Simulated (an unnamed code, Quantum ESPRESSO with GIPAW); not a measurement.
# 19F assignment in BaZrF6

The values are calculated: DFT, PBEsol, plane-wave PAW (pslibrary 1.0.0 recipes), scalar-relativistic, GIPAW shieldings (Quantum ESPRESSO with GIPAW, a patched development version). Reference lines, from the same functional and files: 19F: δ = (90.6 − σ) / 1.258, zero at CFCl3, fitted to 14 measured values, from BaF2, BaLiF3, CdF2, InF3, K3YF6, KF, LiF, MgF2 and NaF and others, with a scatter of 7.1 ppm r.m.s. (CaF2, LaF3 and ScF3 fall off this line, as semilocal functionals put their cations' empty d or f shells too low, and are left out), on σ without the shape term. Kinds of site that fitted badly were split off after the misses were seen, so the scatter is that of the points kept. Spans are on the shift scale.

```
CELL_PARAMETERS angstrom
3.84050 -5.67850 0.00000
3.84050 5.67850 0.00000
0.00000 0.00000 5.51100
ATOMIC_POSITIONS crystal
Ba 0.25000 0.75000 0.55585
Ba 0.75000 0.25000 0.44415
Zr 0.75000 0.75000 0.00000
Zr 0.25000 0.25000 0.00000
F 0.18099 0.43235 0.25038
F 0.31901 0.06765 0.25038
F 0.43235 0.18099 0.74962
F 0.06765 0.31901 0.74962
F 0.81901 0.56765 0.74962
F 0.68099 0.93235 0.74962
F 0.56765 0.81901 0.25038
F 0.93235 0.68099 0.25038
F 0.06936 0.93064 0.84817
F 0.43064 0.56936 0.84817
F 0.93064 0.06936 0.15183
F 0.56936 0.43064 0.15183
```

The cell is an entry of the Crystallography Open Database; it need not be the form that is stable at ambient conditions. The coordinates shown are those after relaxation (atoms relaxed).

The F sites:

```tsv
site	atom no.	atoms in cell	site symmetry	surroundings	bonds (Å)
F(1)	5	8	1	bound to ZrBa2	2.03 to 2.95
F(2)	13	4	m	bound to Zr2Ba	2.24 to 2.61
```

The lines, in order of position:

```tsv
line	δ_iso (ppm)	relative area	span (ppm)	skew
A	10.7	2	274.6	0.81
B	-36.1	1	13.2	-0.17
```

Simulated spectrum: 19F MAS at 100 kHz, 7.05 T (282.5 MHz), lines broadened by 2 ppm; rigid lattice, with dipolar and J couplings left out. Lines over 1.5 % of the strongest (ppm: area): 364.6: 0.02, 10.7: 1.00, -36.1: 0.52, -343.2: 0.02.

Q: Assign the lines to the sites.

The calculated assignment is A is F(1) (bound to ZrBa2); B is F(2) (bound to Zr2Ba). The areas settle A and B, whose multiplicities are unique.

Measured cost of this study's runs, whether or not they are used above (PBEsol, BaZrF6, 16 atoms), on shared hosts:

| program | run | k-mesh | cutoff | hardware | wall time |
| --- | --- | --- | --- | --- | --- |
| unnamed code | SCF and fields at the nuclei | 3×3×3 | 420 eV | 4 threads of AMD EPYC 9R45 (Zen 5) | 1.9 s |

Each time is that of one step. Some steps read the files of earlier runs, which need not all be listed here.

[Banner, clock, file and message-heading lines were taken out of the pw.x and gipaw.x logs.]

[Logs are printed without paths, hosts, clocks, repeated set-up lines and the standing remarks that a program may print on its own settings, such as how far it seeks lower states.]

[Hosts, paths, dates, database ids (printed as entryN), source tags and the programs' standing remarks are cut or masked in the printed files.]

[This study's Quantum ESPRESSO runs used a patched development version (8.0dev).]
